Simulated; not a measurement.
## BaC2 (R-3m): phonon inputs changed

Aim: a phonon run on BaC2 (R-3m) at the usual settings, then tests of other inputs against it.

Method: DFT PBEsol, scalar-relativistic, plane waves, PAW.

**1. Set-up**

Symmetry: R-3m, No. 166, trigonal system. The conventional cell has a = 5.083 Å, b = 5.083 Å, c = 7.362 Å, α = 90.00°, β = 90.00°, γ = 120.00°. Nearest to Ba lie 14 C at 2.99 to 3.47 Å. Nearest to C lie 4 C at 1.27 to 3.17 Å and 7 Ba at 2.99 to 3.47 Å. Farther neighbours are not listed.

**2. Linear response at the zone centre**

The cell comes from relaxations at this level that are not shown. The zone centre comes first: it holds the modes that light can see, as far as symmetry allows. The response to a homogeneous field gives the Born charges and the dielectric tensor, and its change with displacement the Raman tensors.

input.yaml reads:

```yaml
crystal:
  lattice:
    - [2.5416668573, 1.4674320443, 2.4540292503]
    - [-2.5416668573, 1.4674320443, 2.4540292503]
    - [0.0, -2.9348640885, 2.4540292504]
  atoms:
    - { symbol: Ba, position: [0.0, 0.0, 0.0] }
    - { symbol: C, position: [0.5859222677, 0.5859222677, 0.5859222677] }
    - { symbol: C, position: [0.4140777323, 0.4140777323, 0.4140777323] }
kpoints:
  mp_grid: { grid: [6, 6, 6] }
hamiltonian:
  xc: pbesol
scf:
  occupations: { method: fixed }
output:
  eigenvalues: true
phonons:
  method: dfpt
  dielectric: true
  rigid_motions: translations
  raman: true
```

Started as:

```console
> dft run input.yaml --threads 4 --pin off --max-ram 7168MiB --backend cpu --events-out ev --progress --plain --runs-dir out
```

Numbers of over 12 decimals in the logs are rounded to 6 here.

What it wrote:

```text
Engine: dft, aarch64-unknown-linux-gnu
Pseudopotentials: kind: paw
Pseudopotential: Ba, paw, valence charge 10, recommended cutoff 420 eV (normal), Ba.paw
Pseudopotential: C, paw, valence charge 4, recommended cutoff 420 eV (normal), C.paw
Functional definition: PBEsol
  exchange = pbesol_x
  correlation = pbesol_c
Crystal: 3 atoms, lattice volume = 54.917 Å³
Basis set: ecut = 420 eV, 1083 PW (Γ), exchange–correlation on 54×54×54 points (8 copies of the dense FFT grid, shifted against one another)
Bands: 13, of which v1, the nominal top of the filled ones, is band 9 counted from 1 (8 counted from 0)
Symmetry: 12 space group operations
k-points: 68 of 216 (irreducible under 2 space group operations, time reversal used)
Non-local potential: Ba, projectors of the file, l = 0: 3, l = 1: 2, l = 2: 2, l = 3: 2
Non-local potential: C, projectors of the file, l = 0: 2, l = 1: 2, l = 2: 1
PAW form: soft (Blöchl's): semilocal exchange-correlation on the pseudo side does not see the compensation charge
PAW frozen core: Ba, regenerated for the run's functional, and the local potential with it (the file was generated under x = pbe(κ = 0.804, μ = 0.219515), c = pbe(β = 0.066725))
PAW frozen core: C, regenerated for the run's functional, and the local potential with it (the file was generated under x = pbe(κ = 0.804, μ = 0.219515), c = pbe(β = 0.066725))
PAW one-centre angular grid: Ba, 194 points (default); XC on 64 Gauss nodes
PAW one-centre angular grid: C, 110 points (default); XC on 64 Gauss nodes
Initial density: superposition of atomic densities (neutral atoms: chi_scale 0, normalization atom), corrected by the library's trained network
Initial wavefunctions: pseudopotential atomic-orbital guess
Functional: x = pbesol(κ = 0.804, μ = 0.123457), c = pbesol(β = 0.046)
SCF iter   1: F=—  HF=-6355.443508 eV  |F-HF|=—  |Δ(HF+E_count)|=         —  Δρ=5.11e-3  dr2=1.27e-2  ethr=1.77e-3  ⟨swp⟩=4.2  Hψ=5011  notcnv=0  defer=104
preconditioner: auto → none  [insulator: Δε(μ)=1.096 eV  Ē_g=11.623 eV  n_scr=12 (ndim 8)  ℏωp=20.0 eV  f_vac=0.000  ε∞_Penn≈4.0]
SCF iter   2: F=—  HF=-6355.441038 eV  |F-HF|=—  |Δ(HF+E_count)|=   2.47e-3  Δρ=1.41e-3  dr2=8.53e-4  ethr=7.08e-5  ⟨swp⟩=2.2  Hψ=1856  notcnv=0  defer=136
SCF iter   3: F=—  HF=-6355.441339 eV  |F-HF|=—  |Δ(HF+E_count)|=   3.01e-4  Δρ=6.57e-4  dr2=1.72e-4  ethr=4.74e-6  ⟨swp⟩=3.6  Hψ=1667  notcnv=0  defer=136
SCF iter   4: F=—  HF=-6355.441422 eV  |F-HF|=—  |Δ(HF+E_count)|=   8.35e-5  Δρ=1.70e-4  dr2=8.35e-6  ethr=9.56e-7  ⟨swp⟩=2.0  Hψ=1250  notcnv=0  defer=136
SCF iter   5: F=—  HF=-6355.441431 eV  |F-HF|=—  |Δ(HF+E_count)|=   8.43e-6  Δρ=3.03e-5  dr2=8.84e-7  ethr=4.64e-8  ⟨swp⟩=2.0  Hψ=1173  notcnv=0  defer=62
SCF iter   6: F=—  HF=-6355.441431 eV  |F-HF|=—  |Δ(HF+E_count)|=   1.21e-7  Δρ=6.13e-6  dr2=3.86e-8  ethr=4.91e-9  ⟨swp⟩=2.0  Hψ=1149  notcnv=0  defer=11
SCF iter   7: F=—  HF=-6355.441431 eV  |F-HF|=—  |Δ(HF+E_count)|=   9.94e-9  Δρ=8.79e-7  dr2=9.22e-10  ethr=2.15e-10  ⟨swp⟩=2.6  Hψ=1441  notcnv=0  defer=11
SCF iter   8: F=-6355.441431 eV  HF=-6355.441431 eV  |F-HF|=1.09e-11  |Δ(HF+E_count)|=  3.09e-10  Δρ=1.50e-7  dr2=1.98e-11  ethr=1.00e-12  ⟨swp⟩=9.3  Hψ=6726  notcnv=0
SCF 1 converged in 8 iterations: F = -6355.441431 eV  dr2 = 1.98e-11
  greatest PAW one-centre occupation: 0.955 electrons in one spin orbital (limit 2), on the Ba atom at site 0 (counted from 0), in its partial waves of l = 0
NSCF: frozen V_eff on 5 k-points
DFPT response loops at Γ: preconditioner auto → none (the input reference at scf.mixing.eps_inf says where Resta's filter doesn't serve); β = 0.50; Broyden in place of MSR1
── the response to a field inside a basis, on 8×8×8 k-points: an SCF that follows is theirs, and a resumed run solves both again ──
Bands: 10, of which v1, the nominal top of the filled ones, is band 9 counted from 1 (8 counted from 0)
k-points: 60
Initial density: handed on by an earlier stage of this run
Initial wavefunctions: pseudopotential atomic-orbital guess (no wavefunctions were taken with the density)
Eigensolver: Dense (60 Hₖ)
SCF iter   1: F=—  HF=-6355.442144 eV  |F-HF|=—  |Δ(HF+E_count)|=         —  Δρ=1.90e-4  dr2=3.41e-6  ethr=1.00e-1
preconditioner: auto → none  [insulator: Δε(μ)=1.353 eV  Ē_g=10.269 eV  n_scr=12 (ndim 8)  ℏωp=20.0 eV  f_vac=0.000  ε∞_Penn≈4.8]
SCF iter   2: F=—  HF=-6355.442146 eV  |F-HF|=—  |Δ(HF+E_count)|=   2.28e-6  Δρ=9.23e-5  dr2=8.02e-7  ethr=1.89e-8
SCF iter   3: F=—  HF=-6355.442147 eV  |F-HF|=—  |Δ(HF+E_count)|=   9.41e-7  Δρ=2.44e-5  dr2=2.89e-7  ethr=4.45e-9
SCF iter   4: F=—  HF=-6355.442147 eV  |F-HF|=—  |Δ(HF+E_count)|=   4.87e-8  Δρ=2.47e-6  dr2=1.22e-9  ethr=1.61e-9
SCF iter   5: F=-6355.442147 eV  HF=-6355.442147 eV  |F-HF|=1.82e-12  |Δ(HF+E_count)|=  7.17e-10  Δρ=2.29e-7  dr2=1.36e-11  ethr=6.75e-12
SCF 1 converged in 5 iterations: F = -6355.442147 eV  dr2 = 1.36e-11
DFPT response loops at Γ: mixed as the last ones told, above
DFPT response loops at Γ: mixed as the last ones told, above
WARN: field response: ε∞ stands inside a basis, on 8×8×8 points; the force constants stand on the 6×6×6 k-mesh, whose period is 13.41 times the interband length at k = (0.0000, 0.0000, 0.0000), direct gap 2.038 eV, under 14: take them and everything formed from them as unconverged, and compare with a denser kpoints.mp_grid
SCF converged after 8 iterations
Free energy (F): -6355.441431 eV
Harris-Foulkes:  -6355.441431 eV  (|F-HF|=1.09e-11)
Internal energy: -6355.441431 eV  (E = F + TS)
E sigma→0 (E₀):  -6355.441431 eV
Fermi energy:    7.607915 eV
--- Per-component energies (eV) ---
  E_band       = -27.753486
  E_kinetic    = 341.251536
  E_local      = -430.521040  (includes V_loc(G=0)·N_el)
  E_nonlocal   = 114.491591
  E_hartree    = 124.467307
  E_xc         = -261.105503
  E_vxc        = -252.610400  (∫ρ·V_xc dr)
  E_paw        = -5330.228657  (= ΣΔE_a)
  E_vpaw       = -49.299781  (= ΣTr[D̂ρ^β])
  E_aug_tail   = 0.000011  (compensation charges beyond the density's cutoff)
  E_ewald      = -913.990309
  E_core_change = 0.193634  (= ΣΔE_core)
  E_smearing   = -0.000000  (= −TS)
  E_closure    = 0.000000  (closes the sum)
  Σ components = -6355.441431   (vs F -6355.441431, Δ=0.00e0)
--- Band table (eV; the first three rows and the last of 68) ---
  k-point 0: bands = [... 5 lower, 5.1034, 5.4404, 6.7519, 6.7519, 8.7901, 8.7901, 12.8655, 12.8655]
  k-point 1: bands = [... 5 lower, 4.4465, 5.6707, 6.5829, 6.7235, 9.0438, 9.7597, 12.6525, 13.1808]
  k-point 2: bands = [... 5 lower, 3.6307, 5.6854, 6.2597, 6.8194, 9.7480, 11.7465, 12.0018, 13.5835]
  k-point 67: bands = [... 5 lower, 2.5204, 4.3342, 4.3342, 7.6079, 14.2079, 14.2079, 15.1551, 15.1551]
--- Phonons (Γ-DFPT): 4 representative perturbations + reference, on 68 of 216 k-points (Σ response iterations 12) ---
  k mesh reduced under 2 symmetry operations, with k and −k counted as one. Each operation leaves every solved perturbation unchanged. A smaller set is not considered because the run solves the response to a homogeneous field
  ASR residual: 1.461e-4 → 0.000e0 eV/Å²; symmetrization residual: 1.928e-6 eV/Å²
  ASR residual per site (eV/Å²): 6.73e-6 1.46e-4 1.46e-4
  Γ frequencies (cm⁻¹): 0.00 0.00 0.00 164.14 168.41 168.41 299.72 299.72 1823.93
  ε∞ (high-frequency dielectric tensor):
        4.695876    -0.000000    -0.000000
       -0.000000     4.695876     0.000000
       -0.000000     0.000000     5.459781
  ε⁰ (static dielectric tensor: ions relaxed, cell fixed):
       16.768882    -0.000000     0.000000
       -0.000000    16.768882     0.000000
        0.000000     0.000000    17.111615
  ε⁰ − ε∞ (ionic part):
       12.073006    -0.000000     0.000000
       -0.000000    12.073006    -0.000000
        0.000000    -0.000000    11.651834
  softest optical mode at Γ: 164.14 cm⁻¹; the repairs (sum rule, projections) moved no ω² at Γ by more than (1.92 cm⁻¹)²
  Born effective charges Z* (e; rows j = field, columns β = displacement):
    site 0:
         2.79517   -0.00000   -0.00000
        -0.00000    2.79517   -0.00000
        -0.00000   -0.00000    2.67647
    site 1:
        -1.39759    0.00000    0.00000
        -0.00000   -1.39759    0.00000
         0.00000    0.00000   -1.33824
    site 2:
        -1.39759    0.00000    0.00000
         0.00000   -1.39759    0.00000
         0.00000    0.00000   -1.33824
  Z* charge neutrality: 7.903e-4 e pre-enforcement
  solved inside a basis spanned on kpoints, on 8×8×8 k-points transformed towards the longest dipole: ε∞ is read to err by 1.7e-2, Z* by 1.3e-2 e (field_mesh: kpoints solves on kpoints); Z* is corrected for what the basis lacks
  Raman tensors (in the event stream and the table raman_tensors.tsv): an entry may err by 3.2e-2 Å², one of the second-order susceptibility by 1.3e-19 pm/V (basis, points and sum rule); their sum over the sites missed zero by 1.421e-14 Å² ahead of its enforcement
  optical modes at Γ without the LO–TO term, one row a degenerate level:
      ω (cm⁻¹)  modes    IR ((D/Å)²/amu)  static Raman (Å⁴/amu)  depolarisation
        164.14      1             8.0833                 0.0000               —
        168.41      2            17.6324                 0.0000               —
        299.72      2             0.0000               332.4546           0.750
       1823.93      1             0.0000              4944.6459           0.050
  optical modes at Γ + LO–TO along q̂ = [1.0000, 0.0000, 0.0000]:
      ω (cm⁻¹)  modes    IR ((D/Å)²/amu)  static Raman (Å⁴/amu)  depolarisation
        164.14      1             8.0833                 0.0000               —
        168.41      1             8.8162                 0.0000               —
        299.72      2             0.0000               332.4546           0.750
        318.24      1             8.8162                 0.0000               —
       1823.93      1             0.0000              4944.6459           0.050
  optical modes at Γ + LO–TO along q̂ = [0.0000, 1.0000, 0.0000]:
      ω (cm⁻¹)  modes    IR ((D/Å)²/amu)  static Raman (Å⁴/amu)  depolarisation
        164.14      1             8.0833                 0.0000               —
        168.41      1             8.8162                 0.0000               —
        299.72      2             0.0000               332.4546           0.750
        318.24      1             8.8162                 0.0000               —
       1823.93      1             0.0000              4944.6459           0.050
  optical modes at Γ + LO–TO along q̂ = [0.0000, 0.0000, 1.0000]:
      ω (cm⁻¹)  modes    IR ((D/Å)²/amu)  static Raman (Å⁴/amu)  depolarisation
        168.41      2            17.6324                 0.0000               —
        290.59      1             8.0833                 0.0000               —
        299.72      2             0.0000               332.4546           0.750
       1823.93      1             0.0000              4944.6459           0.050
```

Elapsed: 52 s, on 4 threads of Arm Neoverse V2, shared host; peak memory 0.74 GiB.

This step gave:

```yaml
gap_on_the_k_mesh: 1.182 eV
volume_per_atom: 18.31 Å³
sum_rule_residual_before_enforcement: 1.46e-4 eV/Å²
miss_of_the_charge_sum_rule: 7.90e-4 e
estimated_error_of_the_dielectric_tensor: 0.01651
estimated_error_of_the_born_charges: 0.01294 e
point_group: -3m
highest_optical_mode_at_the_zone_centre_no_lo_to_term: 1824 cm⁻¹
lowest_optical_zone_centre_mode: 164.1 cm⁻¹
mean_high_frequency_dielectric_constant: 4.951
largest_born_charge_third_of_the_trace: 2.756 e
mean_static_dielectric_constant: 16.88
top_of_the_zone_centre_spectrum_with_the_field: 1824 cm⁻¹
```

Without the LO-TO term. Patterns of degenerate modes are one choice out of their space. Modes at Γ, with each element's share of the kinetic energy:

| mode | frequency (cm⁻¹) | symmetry | Ba % | C % |
| --- | --- | --- | --- | --- |
| 1 | 0.0 | acoustic | 85 | 15 |
| 2 | 0.0 | acoustic | 85 | 15 |
| 3 | 0.0 | acoustic | 85 | 15 |
| 4 | 164.1 | A2u | 15 | 85 |
| 5 | 168.4 | Eu | 15 | 85 |
| 6 | 168.4 | Eu | 15 | 85 |
| 7 | 299.7 | Eg | 0 | 100 |
| 8 | 299.7 | Eg | 0 | 100 |
| 9 | 1823.9 | A1g | 0 | 100 |

Displacements in mode 4 (164.1 cm⁻¹), the largest set to 1:
```
Ba1  0.00  0.00 -0.17
C2   0.00  0.00  1.00
C3   0.00  0.00  1.00
```

Displacements in mode 6 (168.4 cm⁻¹), the largest set to 1:
```
Ba1 -0.17  0.00  0.00
C2   1.00  0.00  0.00
C3   1.00  0.00  0.00
```

Before it was imposed, the acoustic sum rule was missed by 1.5e-4 eV/Å² and the charge sum rule by 7.9e-4 e. Small misses are needed for a sound result but don't prove that mesh and cutoff are converged. The lowest optical mode is real, 164 cm⁻¹.

The log warns of the k mesh: “the force constants stand on the 6×6×6 k-mesh, whose period is 13.41 times the interband length at k = (0.0000, 0.0000, 0.0000), direct gap 2.038 eV, under 14: take them and everything formed from them as unconverged”.

**3. Phonons on a q mesh**

Stability and thermal properties need the whole zone. Linear response on a 2×2×2 q mesh gives force constants as far as a supercell of that size would, and the tensors from the zone-centre run are typed in so that the long-range dipole term is interpolated apart.

input.yaml, the sections that differ from step 2:

```yaml
phonons:
  method: dfpt
  qmesh: [2, 2, 2]
  temperatures: { t_max: 1000, t_step: 50 }
  qpath:
    path:
      - [[0.0, 0.0, 0.0], [0.5, 0.5, 0.5], [0.59495583, 0.40504417, 0.5]]
      - [[0.5, -0.40504417, 0.40504417], [0.5, 0.0, 0.0], [0.0, 0.0, 0.0], [0.45252209, -0.45252209, 0.0]]
      - [[0.54747791, 0.0, 0.45252209], [0.5, 0.0, 0.5], [0.0, 0.0, 0.0]]
    npoints: 10
  non_analytic_term:
    high_frequency_dielectric_tensor: [[4.6959, 0.0, 0.0], [0.0, 4.6959, 0.0], [0.0, 0.0, 5.4598]]
    born_effective_charges:
      - { species: Ba, tensor: [[2.7952, 0.0, 0.0], [0.0, 2.7952, 0.0], [0.0, 0.0, 2.6765]] }
      - { species: C, tensor: [[-1.3976, 0.0, 0.0], [0.0, -1.3976, 0.0], [0.0, 0.0, -1.3382]] }
      - { species: C, tensor: [[-1.3976, 0.0, 0.0], [0.0, -1.3976, 0.0], [0.0, 0.0, -1.3382]] }
    source: "zone-centre run at this cell"
# crystal, kpoints, hamiltonian, scf, output: as in step 2
```

What it wrote:

```text
Warning: phonons: the dynamical matrix that this run interpolates holds no multipole term above the dipole-dipole one, and a site of this crystal is no centre of inversion, so its interpolated transverse optical and acoustic branches and sound speeds can stay off near Gamma, and the density of states and the thermodynamics with them. What a run solves at a wave vector of phonons.qpoints, Gamma apart, where the deck admits one, is free of this, and under fd what a larger phonons.supercell samples
[...]
Crystal: 3 atoms, lattice volume = 54.917 Å³
Basis set: ecut = 420 eV, 1083 PW (Γ), exchange–correlation on 54×54×54 points (8 copies of the dense FFT grid, shifted against one another)
Bands: 13, of which v1, the nominal top of the filled ones, is band 9 counted from 1 (8 counted from 0)
Symmetry: 12 space group operations
k-points: 32 of 216
[...]
SCF iter   1: F=—  HF=-6355.443512 eV  |F-HF|=—  |Δ(HF+E_count)|=         —  Δρ=5.11e-3  dr2=1.28e-2  ethr=1.77e-3  ⟨swp⟩=4.2  Hψ=2363  notcnv=0  defer=49
[...]
SCF iter   9: F=-6355.441431 eV  HF=-6355.441431 eV  |F-HF|=5.46e-12  |Δ(HF+E_count)|=  3.64e-12  Δρ=8.26e-8  dr2=6.26e-12  ethr=1.00e-12  ⟨swp⟩=8.2  Hψ=2887  notcnv=0
SCF 1 converged in 9 iterations: F = -6355.441431 eV  dr2 = 6.26e-12
[...]
NSCF: frozen V_eff on 32 k-points
[...]
DFPT response loops at q = (0, 0, 0) (fractional): preconditioner auto → none (the input reference at scf.mixing.eps_inf says where Resta's filter doesn't serve); β = 0.50; Broyden in place of MSR1
[...]
SCF converged after 9 iterations
Free energy (F): -6355.441431 eV
[...]
Internal energy: -6355.441431 eV  (E = F + TS)
E sigma→0 (E₀):  -6355.441431 eV
Fermi energy:    7.607914 eV
[...]
--- Band table (eV; the first three rows and the last of 32) ---
  k-point 0: bands = [... 5 lower, 5.1034, 5.4404, 6.7519, 6.7519, 8.7901, 8.7901, 12.8655, 12.8655]
  k-point 1: bands = [... 5 lower, 4.4465, 5.6707, 6.5829, 6.7235, 9.0438, 9.7597, 12.6525, 13.1808]
  k-point 2: bands = [... 5 lower, 3.6307, 5.6854, 6.2597, 6.8194, 9.7480, 11.7465, 12.0018, 13.5835]
  k-point 31: bands = [... 5 lower, 2.5204, 4.3342, 4.3342, 7.6079, 14.2079, 14.2079, 15.1551, 15.1551]
--- Phonons (Γ-DFPT): 4 representative perturbations + reference (Σ response iterations 12) ---
  ASR residual: 7.729e-5 → 0.000e0 eV/Å²; symmetrization residual: 2.209e-7 eV/Å²
  ASR residual per site (eV/Å²): 8.21e-6 7.73e-5 7.73e-5
  Γ frequencies (cm⁻¹): 0.00 0.00 0.00 164.14 168.41 168.41 299.72 299.72 1823.93
--- Phonons (arbitrary-q DFPT): 4 irreducible q on the 2×2×2 mesh ---
  q = [0.0000, 0.0000, 0.0000] (star 1, of the zone-centre solve; hermiticity 5.97e-9, symmetrization 1.20e-11): -0.00 -0.00 -0.00 164.14 168.41 168.41 299.72 299.72 1823.93
  q = [0.0000, 0.0000, -0.5000] (star 3, 6 solved perturbations on 68 of 216 k-point pairs; hermiticity 1.54e-8, symmetrization 1.33e-15): 48.51 53.88 126.91 188.65 196.09 261.71 277.60 307.98 1826.98
  q = [0.0000, -0.5000, -0.5000] (star 3, 4 solved perturbations in 360 linear systems a pass and spin channel, the states on 112 of 216 k-point pairs; hermiticity 9.76e-9, symmetrization 1.06e-10): 45.73 94.73 102.10 157.76 216.37 232.53 252.25 296.61 1829.24
[...]
sum rule: each row above includes the acoustic sum rule's correction from the zone centre's row sums; it moved no ω² by more than (1.32 cm⁻¹)²
  mesh force constants: q→R imaginary residual 9.78e-19; ASR residual 7.729e-5 → 0.000e0 eV/Å²; symmetrization residual 5.889e-15 eV/Å²
  interpolated dispersion: 74 rows × 9 modes
  density of states and harmonic sums: on the 16×16×16 q-mesh, interpolated from the force constants of a 2×2×2 supercell (with the dipole–dipole term of supplied tensors)
  largest difference from the sums on the solved wave vectors: F 6.76e-2 eV, S 1.00e-4 and C_V 3.21e-5 eV/K
  zero-point energy: 0.202179 eV/cell   skipped modes (ω ≤ 0): 3   left out of the sums: 8.14e-5 of the cell's modes: C_V's classical limit lies that fraction below 3 k_B per atom; for a crystal, a wire or a layer, F and S can be off by more, and a phonons.interpolated_qmesh denser along its periods is the remedy for the sampling
```

Wall time 20 s (4 threads); peak memory 0.57 GiB; 74 s of CPU time.

This step gave:

```yaml
sum_rule_residual_before_enforcement: 7.73e-5 eV/Å²
lowest_frequency_on_the_path: 0 cm⁻¹
highest_frequency_on_the_path_or_at_a_solved_wavevector: 1832 cm⁻¹
mean_frequency: 362.4 cm⁻¹
debye_temperature_second_moment: 1184 K
logarithmic_mean_frequency: 201.1 cm⁻¹
lowest_mode_on_the_q_mesh_acoustic_modes_at_gamma_apart: 45.73 cm⁻¹
zero_point_energy_per_atom: 67.39 meV
heat_capacity_at_300_k: 20.63 J/(mol atoms K)
vibrational_entropy_at_300_k: 29.91 J/(mol atoms K)
edges_of_the_widest_gap_between_branches_on_path_and_mesh: 318.5, 1824 cm⁻¹
```

Frequencies (cm⁻¹) solved at each irreducible wavevector; negative means imaginary. Frequencies by wavevector, by row:

| q in reciprocal lattice units | star | mode 1 | mode 2 | mode 3 | mode 4 | mode 5 | mode 6 | mode 7 | mode 8 | mode 9 |
| --- | --- | --- | --- | --- | --- | --- | --- | --- | --- | --- |
| 0 0 0 | 1 | 0 | 0 | 0 | 164.1 | 168.4 | 168.4 | 299.7 | 299.7 | 1824 |
| 0 0 -0.5 | 3 | 48.5 | 53.9 | 126.9 | 188.7 | 196.1 | 261.7 | 277.6 | 308 | 1827 |
| 0 -0.5 -0.5 | 3 | 45.7 | 94.7 | 102.1 | 157.8 | 216.4 | 232.5 | 252.2 | 296.6 | 1829 |
| -0.5 -0.5 -0.5 | 1 | 90 | 90 | 108.4 | 197.3 | 197.3 | 231.2 | 268.9 | 268.9 | 1832 |

Symmetry leaves 4 wavevectors to solve. The lowest mode among them, the acoustic zeros apart, lies at q = (0, -0.5, -0.5) and is real, 45.7 cm⁻¹.

(Part 1 of 3 ends here.)

[Logs are printed without paths, hosts, clocks, repeated set-up lines and the standing remarks that a program may print on its own settings, such as how far it seeks lower states.]

[Hosts, paths, dates, database ids (printed as entryN), source tags and the programs' standing remarks are cut or masked in the printed files.]
